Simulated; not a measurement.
# Selenium (P3_121, 3 atoms a cell): the gap under strain at three levels, part 3 of 4

Wanted: gap changes of Selenium (P3_121, 3 atoms a cell) under several strains (per length; ions relaxed at each).

A semilocal functional, HSE06 and G0W0, plane waves, PAW. Known limits of the many-body steps: not at the basis limit; no spin-orbit coupling; coarse k mesh.

So far. Step 12 (Hydrostatic +2.0 %: G0W0): Against the run with 6×6×4 mesh, 307 empty bands, screening to 140 eV, PAW set soft_1 files, the gap moves by +0.000 eV. Step 13 (Hydrostatic +2.0 %: HSE06): The gap stands +0.76 eV against PBE.

**14. Uniaxial along z -1.0 %: relaxing the ions**

This step: DFT, PBE, plane waves, PAW; PAW set soft_1.

The cell differs from the one that the last finished run ended in (a 4.454 → 4.366 Å, b 4.454 → 4.366 Å, c 5.053 → 4.904 Å).

Input file input.yaml:

```yaml
crystal:
  lattice:
    - [4.3662, 0.0, 0.0]
    - [-2.1831, 3.781240118, 0.0]
    - [0.0, 0.0, 4.904064]
  atoms:
    - { symbol: Se, position: [0.2314655248, 0.0, 0.3333333333] }
    - { symbol: Se, position: [0.0, 0.2314655248, 0.6666666667] }
    - { symbol: Se, position: [0.7685344752, 0.7685344752, 0.0] }
kpoints:
  mp_grid: { grid: [6, 6, 4] }
hamiltonian:
  xc: pbe
  pseudopotentials: { kind: paw, paw: { folder: soft_1 } }
scf:
  occupations: { method: fermi_dirac, width: 0.02 }
relax:
  f_tol: 0.01
```

Command:

```
> dft run input.yaml --threads 3 --pin off --max-ram 92160MiB --backend cuda --events-out ev --progress --plain --runs-dir out --devices 1 --max-vram 13GiB
```

Numbers of over 12 decimals in the logs are rounded to 6 here.

What it wrote:

```text
GPUs: using 1 of 1 available (devices: 1).
[...]
GPU FFT provider: cuFFT
GPU libraries: cuBLAS 13.8.2, cuFFT 12.4.0, cuSOLVER 12.3.4
Crystal: 3 atoms, lattice volume = 80.964 Å³
Basis set: ecut = 420 eV, 1583 PW (Γ), exchange–correlation on 60×60×72 points (8 copies of the dense FFT grid, shifted against one another)
Bands: 29, of which v1, the nominal top of the filled ones, is band 24 counted from 1 (23 counted from 0)
[...]
atom   2  Se    -0.00011229     0.00019448     0.00000000
  atom   3  Se    -0.00011229    -0.00019448    -0.00000000
  max |Σ_I F_I| component: 6.94e-18 eV/Å
--- Relaxed structure (3 steps of the walk, 3 accepted, 0 SCFs on fresh bases) ---
  F+E_penalty+E_count = -16407.22996023 eV   max|allowed force component| = 2.246e-4 eV/Å
  atoms:
    - { symbol: Se, position: [0.233217, 0, 0.333333] }
    - { symbol: Se, position: [-1.3877787807814457e-17, 0.233217, 0.666667] }
    - { symbol: Se, position: [0.766783, 0.766783, 0] }
[key lines of the parts left out:]
SCF converged after 3 iterations
Free energy (F): -16407.229960 eV
Fermi energy:    7.171229 eV
```

It took 6 s on 1 × NVIDIA H100 80GB HBM3 (shared by 6 runs) with 3 threads of AMD EPYC 7R13 (Zen 3), shared host; peak memory 0.95 GiB; 4.7 s of CPU time.

The steps of the relaxation:

```
step  energy less that of the first step (eV)  largest force component (eV/Å)
   1                                   0.0000                          0.1076
   2                                  -0.0012                          0.0139
   3                                  -0.0012                          0.0002
```

The run keeps the 6 symmetry operations that it works with, so distortions that break them were not tested.

Final coordinates:

```xyz
3
Lattice="4.3662 0.0000 0.0000 -2.1831 3.7812 0.0000 0.0000 0.0000 4.9041" Properties=species:S:1:pos:R:3 pbc="T T T"
Se    1.0183    0.0000    1.6347
Se   -0.5091    0.8819    3.2694
Se    1.6740    2.8994    0.0000
```

**15. Uniaxial along z -1.0 %: PBE**

Input file input.yaml:

```yaml
crystal:
  lattice:
    - [4.3662, 0.0, 0.0]
    - [-2.1831, 3.781240118, 0.0]
    - [0.0, 0.0, 4.904064]
  atoms:
    - { symbol: Se, position: [0.2332172548, 0.0, 0.3333333333] }
    - { symbol: Se, position: [0.0, 0.2332172548, 0.6666666667] }
    - { symbol: Se, position: [0.7667827452, 0.7667827452, 0.0] }
kpoints:
  mp_grid: { grid: [6, 6, 6] }
  band_path:
    path:
      - [0.0, 0.0, 0.0]
      - [0.5, 0.0, 0.0]
      - [0.33333333, 0.33333333, 0.0]
      - [0.0, 0.0, 0.5]
      - [0.5, 0.0, 0.5]
      - [0.33333333, 0.33333333, 0.5]
      - [0.349999997, 0.299999997, 0.5]
    npoints: 1
hamiltonian:
  xc: pbe
  pseudopotentials: { kind: paw, paw: { folder: soft_1 } }
scf:
  occupations: { method: fermi_dirac, width: 0.02 }
  n_extra_bands: 5
output:
  eigenvalues: true
  forces: true
  stress: true
```

What it wrote:

```text
[...]
GPUs: using 1 of 1 available (devices: 1).
[...]
GPU FFT provider: cuFFT
GPU libraries: cuBLAS 13.8.2, cuFFT 12.4.0, cuSOLVER 12.3.4
Crystal: 3 atoms, lattice volume = 80.964 Å³
Basis set: ecut = 420 eV, 1583 PW (Γ), exchange–correlation on 60×60×72 points (8 copies of the dense FFT grid, shifted against one another)
[...]
k-point 0: bands = [... 20 lower, 2.8877, 4.6305, 4.6305, 6.1794, 8.4340, 8.4340, 8.5523, 12.9753, ... 1 higher]
  k-point 1: bands = [... 20 lower, 3.1165, 4.5877, 4.9316, 5.9911, 8.1712, 8.2549, 8.2954, 13.5402, ... 1 higher]
  k-point 2: bands = [... 20 lower, 3.2635, 4.7366, 5.3565, 5.5259, 7.7505, 7.8744, 7.9965, 13.1794, ... 1 higher]
  k-point 33: bands = [... 20 lower, 1.6392, 5.8172, 6.4205, 6.4205, 7.7738, 9.1645, 9.1645, 13.4157, ... 1 higher]
[key lines of the parts left out:]
SCF converged after 7 iterations
Free energy (F): -16407.231017 eV
Fermi energy:    7.170981 eV
P = ⅓ Tr σ = 1.6029 GPa (16.029 kbar)
```

It took 6.6 s on 1 × NVIDIA H100 80GB HBM3 (shared by 6 runs) with 3 threads; peak memory 0.94 GiB.

Numbers from this step:

* pressure: 1.603 GPa
* gap: 0.9346 eV
* valence top at: L
* conduction bottom at: A
* least direct gap: 1.312 eV

The gap is indirect, with the least direct gap 0.38 eV higher.

**16. Uniaxial along z -1.0 %: G0W0**

This step: G0W0 on PBE, plane waves, PAW; PAW set soft_1.

input.yaml, the sections that differ from step 15:

```yaml
kpoints:
  mp_grid: { grid: [6, 6, 4] }
scf:
  occupations: { method: fixed }
gw:
  n_empty_bands: 307
  ecut_chi: 140
  qp_bands: [v2, c2]
  qp_kpoints: band_edges
  screening: { model: contour_deformation }
# crystal, hamiltonian: as in step 15
# output: removed
```

What it wrote:

```text
GPUs: using 1 of 1 available (devices: 1).
[...]
GPU FFT provider: cuFFT
GPU libraries: cuBLAS 13.8.2, cuFFT 12.4.0, cuSOLVER 12.3.4
Crystal: 3 atoms, lattice volume = 80.964 Å³
Basis set: ecut = 420 eV, 1583 PW (Γ)
Bands: 29, of which v1, the nominal top of the filled ones, is band 24 counted from 1 (23 counted from 0)
Symmetry: 6 space group operations
[...]
k-points: 24 of 144 (time reversal used)
[...]
1    26      8.0769    -9.8254    -3.8359   -13.7655  0.7404     8.1813     8.1811  root
[...]
23    23      6.4207   -17.4118     1.3077   -15.5724  0.7320     5.8826     5.8890  root
    23    24      6.4207   -17.4118     1.3077   -15.5724  0.7320     5.8826     5.8890  root
    23    25      7.7739   -11.3654    -3.6159   -15.1292  0.7409     7.9222     7.9218  root
    23    26      9.1647   -10.8596    -4.1613   -15.1818  0.7106     9.3266     9.3256  root
[key lines of the parts left out:]
SCF converged after 7 iterations
Free energy (F): -16407.229965 eV
Fermi energy:    6.699816 eV
```

It took 59 s on 1 × NVIDIA H100 80GB HBM3 (shared by 6 runs) with 3 threads; peak memory 1.6 GiB; 1.7 min of CPU time.

This step gave:

```
bands summed                                 : 331
RPA ε∞ on this mesh (eigenvalues)            : 10.21, 10.21, 14.25
plane waves in the screening matrix          : 303
G0W0 gap on the mesh                         : 1.502 eV
k of the valence top                         : 0, -0.5, -0.5
k of the conduction bottom                   : 0, 0, -0.5
starting gap on the mesh                     : 0.9345 eV
least direct G0W0 gap on the computed points : 2.033 eV
```

The gap on the mesh goes from 0.93 eV to 1.50 eV, a correction of +0.57 eV. Between the two edge states, bare exchange in place of the xc potential would open the gap by 5.26 eV, and correlation takes back 4.69 eV.

**17. Uniaxial along z -1.0 %: HSE06**

This step: DFT, HSE06, plane waves, PAW; PAW set soft_1.

Input file input.yaml:

```yaml
crystal:
  lattice:
    - [4.3662, 0.0, 0.0]
    - [-2.1831, 3.781240118, 0.0]
    - [0.0, 0.0, 4.904064]
  atoms:
    - { symbol: Se, position: [0.2332172548, 0.0, 0.3333333333] }
    - { symbol: Se, position: [0.0, 0.2332172548, 0.6666666667] }
    - { symbol: Se, position: [0.7667827452, 0.7667827452, 0.0] }
kpoints:
  mp_grid: { grid: [6, 6, 4] }
  band_path:
    path:
      - [0.0, 0.0, 0.0]
      - [0.5, 0.0, 0.0]
      - [0.33333333, 0.33333333, 0.0]
      - [0.0, 0.0, 0.5]
      - [0.5, 0.0, 0.5]
      - [0.33333333, 0.33333333, 0.5]
      - [0.349999997, 0.299999997, 0.5]
    npoints: 1
hamiltonian:
  xc: hse06
  pseudopotentials: { kind: paw, paw: { folder: soft_1 } }
scf:
  occupations: { method: fixed }
  n_extra_bands: 5
output:
  eigenvalues: true
```

What it wrote:

```text
[...]
GPUs: using 1 of 1 available (devices: 1).
[...]
GPU FFT provider: cuFFT
GPU libraries: cuBLAS 13.8.2, cuFFT 12.4.0, cuSOLVER 12.3.4
Crystal: 3 atoms, lattice volume = 80.964 Å³
Basis set: ecut = 420 eV, 1583 PW (Γ)
Bands: 29, of which v1, the nominal top of the filled ones, is band 24 counted from 1 (23 counted from 0)
Symmetry: 6 space group operations
[...]
k-points: 24 of 144 (time reversal used)
[...]
Fermi energy:    6.243141 eV
[...]
--- Band table (eV; the first three rows and the last of 24) ---
  k-point 0: bands = [... 20 lower, 2.1930, 3.8413, 3.8413, 5.5232, 8.8028, 8.8028, 8.9070, 13.3878, ... 1 higher]
  k-point 1: bands = [... 20 lower, 2.5072, 3.8761, 4.4036, 5.0972, 8.2373, 8.3803, 8.4170, 13.7603, ... 1 higher]
  k-point 2: bands = [... 20 lower, 2.5476, 4.3214, 4.3214, 4.8620, 7.8856, 7.8856, 8.1677, 13.4535, ... 1 higher]
  k-point 23: bands = [... 20 lower, 0.6792, 5.1889, 5.9121, 5.9121, 8.0794, 9.5624, 9.5624, 13.7993, ... 1 higher]
[key lines of the parts left out:]
Free energy (F): -16411.400705 eV
```

Wall time 27 s (1 × NVIDIA H100 80GB HBM3 (shared by 6 runs) with 3 threads); peak memory 1.3 GiB; 34 s of CPU time.

This step gave:

```yaml
gap: 1.643 eV
valence_top_at: L
conduction_bottom_at: A
least_direct_gap: 2.112 eV
```

The gap stands +0.71 eV against PBE.

**18. Biaxial in xy +3.0 %: relaxing the ions**

This step: DFT, PBE, plane waves, PAW; PAW set soft_1.

The cell differs from the one that the last finished run ended in (a 4.366 → 4.497 Å, b 4.366 → 4.497 Å, c 4.904 → 4.954 Å).

Input file input.yaml:

```yaml
crystal:
  lattice:
    - [4.497186, 0.0, 0.0]
    - [-2.248593, 3.8946773215, 0.0]
    - [0.0, 0.0, 4.9536]
  atoms:
    - { symbol: Se, position: [0.2314655248, 0.0, 0.3333333333] }
    - { symbol: Se, position: [0.0, 0.2314655248, 0.6666666667] }
    - { symbol: Se, position: [0.7685344752, 0.7685344752, 0.0] }
kpoints:
  mp_grid: { grid: [6, 6, 4] }
hamiltonian:
  xc: pbe
  pseudopotentials: { kind: paw, paw: { folder: soft_1 } }
scf:
  occupations: { method: fermi_dirac, width: 0.02 }
relax:
  f_tol: 0.01
```

What it wrote:

```text
GPUs: using 1 of 1 available (devices: 1).
[...]
GPU FFT provider: cuFFT
GPU libraries: cuBLAS 13.8.2, cuFFT 12.4.0, cuSOLVER 12.3.4
Crystal: 3 atoms, lattice volume = 86.763 Å³
Basis set: ecut = 420 eV, 1679 PW (Γ), exchange–correlation on 64×64×72 points (8 copies of the dense FFT grid, shifted against one another)
Bands: 29, of which v1, the nominal top of the filled ones, is band 24 counted from 1 (23 counted from 0)
[...]
atom   2  Se     0.00007671    -0.00013287    -0.00000000
  atom   3  Se     0.00007671     0.00013287     0.00000000
  max |Σ_I F_I| component: 2.54e-17 eV/Å
--- Relaxed structure (3 steps of the walk, 3 accepted, 0 SCFs on fresh bases) ---
  F+E_penalty+E_count = -16407.25804045 eV   max|allowed force component| = 1.534e-4 eV/Å
  atoms:
    - { symbol: Se, position: [0.223160, 0, 0.333333] }
    - { symbol: Se, position: [0.0, 0.223160, 0.666667] }
    - { symbol: Se, position: [0.776840, 0.776840, 4.832989338327696e-19] }
[key lines of the parts left out:]
SCF converged after 3 iterations
Free energy (F): -16407.258040 eV
Fermi energy:    6.321151 eV
```

It took 4.6 s on 1 × NVIDIA H100 80GB HBM3 (shared by 6 runs) with 3 threads; peak memory 0.99 GiB; 3.2 s of CPU time.

Step by step:

```
step  energy less that of the first step (eV)  largest force component (eV/Å)
   1                                   0.0000                          0.4996
   2                                  -0.0292                          0.0002
   3                                  -0.0292                          0.0002
```

Forces are held to the 6 operations that the run works with; a distortion that breaks them can't arise in this run.

The atoms that moved most (Å):

```
atom      dx      dy     dz  length
 Se3   0.019   0.032  0.000   0.037
 Se1  -0.037   0.000  0.000   0.037
 Se2   0.019  -0.032  0.000   0.037
```

Final coordinates:

```
Se
1.0
     4.49719    0.00000    0.00000
    -2.24859    3.89468    0.00000
     0.00000    0.00000    4.95360
Se
3
Direct
  0.22316 0.00000 0.33333
  0.00000 0.22316 0.66667
  0.77684 0.77684 0.00000
```

**19. Biaxial in xy +3.0 %: PBE**

Input file input.yaml:

```yaml
crystal:
  lattice:
    - [4.497186, 0.0, 0.0]
    - [-2.248593, 3.8946773215, 0.0]
    - [0.0, 0.0, 4.9536]
  atoms:
    - { symbol: Se, position: [0.223160397, 0.0, 0.3333333333] }
    - { symbol: Se, position: [0.0, 0.223160397, 0.6666666667] }
    - { symbol: Se, position: [0.776839603, 0.776839603, 0.0] }
kpoints:
  mp_grid: { grid: [6, 6, 6] }
  band_path:
    path:
      - [0.0, 0.0, 0.0]
      - [0.5, 0.0, 0.0]
      - [0.33333333, 0.33333333, 0.0]
      - [0.0, 0.0, 0.5]
      - [0.5, 0.0, 0.5]
      - [0.33333333, 0.33333333, 0.5]
      - [0.349999997, 0.299999997, 0.5]
    npoints: 1
hamiltonian:
  xc: pbe
  pseudopotentials: { kind: paw, paw: { folder: soft_1 } }
scf:
  occupations: { method: fermi_dirac, width: 0.02 }
  n_extra_bands: 5
output:
  eigenvalues: true
  forces: true
  stress: true
  write_density: true
  write_potential: true
  elf: true
  volumetric_format: npy
```

What it wrote:

```text
[...]
GPUs: using 1 of 1 available (devices: 1).
[...]
GPU FFT provider: cuFFT
GPU libraries: cuBLAS 13.8.2, cuFFT 12.4.0, cuSOLVER 12.3.4
Crystal: 3 atoms, lattice volume = 86.763 Å³
Basis set: ecut = 420 eV, 1679 PW (Γ), exchange–correlation on 64×64×72 points (8 copies of the dense FFT grid, shifted against one another)
[...]
k-point 0: bands = [... 20 lower, 2.1280, 3.8059, 3.8059, 5.3730, 7.6556, 7.6556, 7.8639, 11.7413, ... 1 higher]
  k-point 1: bands = [... 20 lower, 2.1906, 3.8238, 4.0892, 5.1669, 7.4410, 7.4683, 7.6276, 12.3715, ... 1 higher]
  k-point 2: bands = [... 20 lower, 2.3298, 4.0113, 4.5469, 4.7041, 7.0583, 7.2132, 7.2226, 12.4461, ... 1 higher]
  k-point 33: bands = [... 20 lower, 1.0821, 4.9301, 5.4784, 5.4784, 6.8868, 8.4001, 8.4001, 12.3954, ... 1 higher]
[key lines of the parts left out:]
SCF converged after 7 iterations
Free energy (F): -16407.259325 eV
Fermi energy:    6.321251 eV
P = ⅓ Tr σ = 0.6188 GPa (6.188 kbar)
```

It took 3.2 s on 1 × NVIDIA H100 80GB HBM3 (shared by 6 runs) with 3 threads; peak memory 0.99 GiB; 3.8 s of CPU time.

Numbers from this step:

```yaml
pressure: 0.6188 GPa
gap: 1.139 eV
valence_top_at: L
conduction_bottom_at: H
least_direct_gap: 1.366 eV
```

The gap is indirect, with the least direct gap 0.23 eV higher.

**20. Biaxial in xy +3.0 %: G0W0**

This step: G0W0 on PBE, plane waves, PAW; PAW set soft_1.

input.yaml, the sections that differ from step 19:

```yaml
kpoints:
  mp_grid: { grid: [6, 6, 4] }
scf:
  occupations: { method: fixed }
gw:
  n_empty_bands: 307
  ecut_chi: 140
  qp_bands: [v2, c2]
  qp_kpoints: band_edges
  screening: { model: contour_deformation }
# crystal, hamiltonian: as in step 19
# output: removed
```

What it wrote:

```text
GPUs: using 1 of 1 available (devices: 1).
[...]
GPU FFT provider: cuFFT
GPU libraries: cuBLAS 13.8.2, cuFFT 12.4.0, cuSOLVER 12.3.4
Crystal: 3 atoms, lattice volume = 86.763 Å³
Basis set: ecut = 420 eV, 1679 PW (Γ)
Bands: 29, of which v1, the nominal top of the filled ones, is band 24 counted from 1 (23 counted from 0)
Symmetry: 6 space group operations
[...]
k-points: 24 of 144 (time reversal used)
[...]
1    26      7.3295   -10.5662    -3.8232   -14.5752  0.7265     7.5163     7.5154  root
[...]
23    23      5.4785   -17.3532     1.4293   -15.3494  0.7264     4.8953     4.9040  root
    23    24      5.4785   -17.3532     1.4293   -15.3494  0.7264     4.8953     4.9040  root
    23    25      6.8867   -11.1453    -3.5681   -14.9055  0.7378     7.0796     7.0789  root
    23    26      8.4002   -10.6607    -4.1720   -15.0516  0.7056     8.6209     8.6191  root
[key lines of the parts left out:]
SCF converged after 7 iterations
Free energy (F): -16407.258050 eV
Fermi energy:    5.748017 eV
```

The job ended after 46 s (1 × NVIDIA H100 80GB HBM3 (shared by 6 runs) with 3 threads; peak memory 1.8 GiB).

This step gave:

* bands summed: 331
* RPA ε∞ on this mesh (eigenvalues): 8.015, 8.015, 12.50
* plane waves in the screening matrix: 339
* G0W0 gap on the mesh: 1.877 eV
* k of the valence top: 0, -0.5, -0.5
* k of the conduction bottom: 0, 0, -0.5
* starting gap on the mesh: 1.139 eV
* least direct G0W0 gap on the computed points: 2.175 eV

The gap on the mesh goes from 1.14 eV to 1.88 eV, a correction of +0.74 eV, though a band edge has moved to another state.

**21. Biaxial in xy +3.0 %: HSE06**

This step: DFT, HSE06, plane waves, PAW; PAW set soft_1.

Input file input.yaml:

```yaml
crystal:
  lattice:
    - [4.497186, 0.0, 0.0]
    - [-2.248593, 3.8946773215, 0.0]
    - [0.0, 0.0, 4.9536]
  atoms:
    - { symbol: Se, position: [0.223160397, 0.0, 0.3333333333] }
    - { symbol: Se, position: [0.0, 0.223160397, 0.6666666667] }
    - { symbol: Se, position: [0.776839603, 0.776839603, 0.0] }
kpoints:
  mp_grid: { grid: [6, 6, 4] }
  band_path:
    path:
      - [0.0, 0.0, 0.0]
      - [0.5, 0.0, 0.0]
      - [0.33333333, 0.33333333, 0.0]
      - [0.0, 0.0, 0.5]
      - [0.5, 0.0, 0.5]
      - [0.33333333, 0.33333333, 0.5]
      - [0.349999997, 0.299999997, 0.5]
    npoints: 1
hamiltonian:
  xc: hse06
  pseudopotentials: { kind: paw, paw: { folder: soft_1 } }
scf:
  occupations: { method: fixed }
  n_extra_bands: 5
output:
  eigenvalues: true
```

What it wrote:

```text
[...]
GPUs: using 1 of 1 available (devices: 1).
[...]
GPU FFT provider: cuFFT
GPU libraries: cuBLAS 13.8.2, cuFFT 12.4.0, cuSOLVER 12.3.4
Crystal: 3 atoms, lattice volume = 86.763 Å³
Basis set: ecut = 420 eV, 1679 PW (Γ)
Bands: 29, of which v1, the nominal top of the filled ones, is band 24 counted from 1 (23 counted from 0)
Symmetry: 6 space group operations
[...]
k-points: 24 of 144 (time reversal used)
[...]
Fermi energy:    5.264696 eV
[...]
--- Band table (eV; the first three rows and the last of 24) ---
  k-point 0: bands = [... 20 lower, 1.3743, 3.0021, 3.0021, 4.7023, 8.0351, 8.0351, 8.2338, 12.1286, ... 1 higher]
  k-point 1: bands = [... 20 lower, 1.5320, 3.1407, 3.5648, 4.2603, 7.5484, 7.6454, 7.7357, 13.0546, ... 1 higher]
  k-point 2: bands = [... 20 lower, 1.6763, 3.5593, 3.5593, 4.0812, 7.2347, 7.2347, 7.3931, 12.6824, ... 1 higher]
  k-point 23: bands = [... 20 lower, 0.1495, 4.2815, 4.9417, 4.9417, 7.1912, 8.8124, 8.8124, 12.7590, ... 1 higher]
[key lines of the parts left out:]
Free energy (F): -16411.445870 eV
```

The job ended after 18 s (1 × NVIDIA H100 80GB HBM3 (shared by 6 runs) with 3 threads; peak memory 1.3 GiB; 28 s of CPU time).

This step gave:

- gap: 1.926 eV
- valence top at: L
- conduction bottom at: H
- least direct gap: 2.195 eV

The gap stands +0.79 eV against PBE.

(Continued in part 4 of 4.)

[Paths, hosts, dates, memory and timing lines, banners, echoed tables and standing remarks are left out of the program output.]

[Logs are printed without paths, hosts, clocks, repeated set-up lines and the standing remarks that a program may print on its own settings, such as how far it seeks lower states.]

[Runs of the session that timed out or met a known fault of the program may be left out.]

[Cells called generated may have been cut or substituted from an entry of the Crystallography Open Database or the Materials Project.]

[Hosts, paths, dates, database ids (printed as entryN), source tags and the programs' standing remarks are cut or masked in the printed files.]
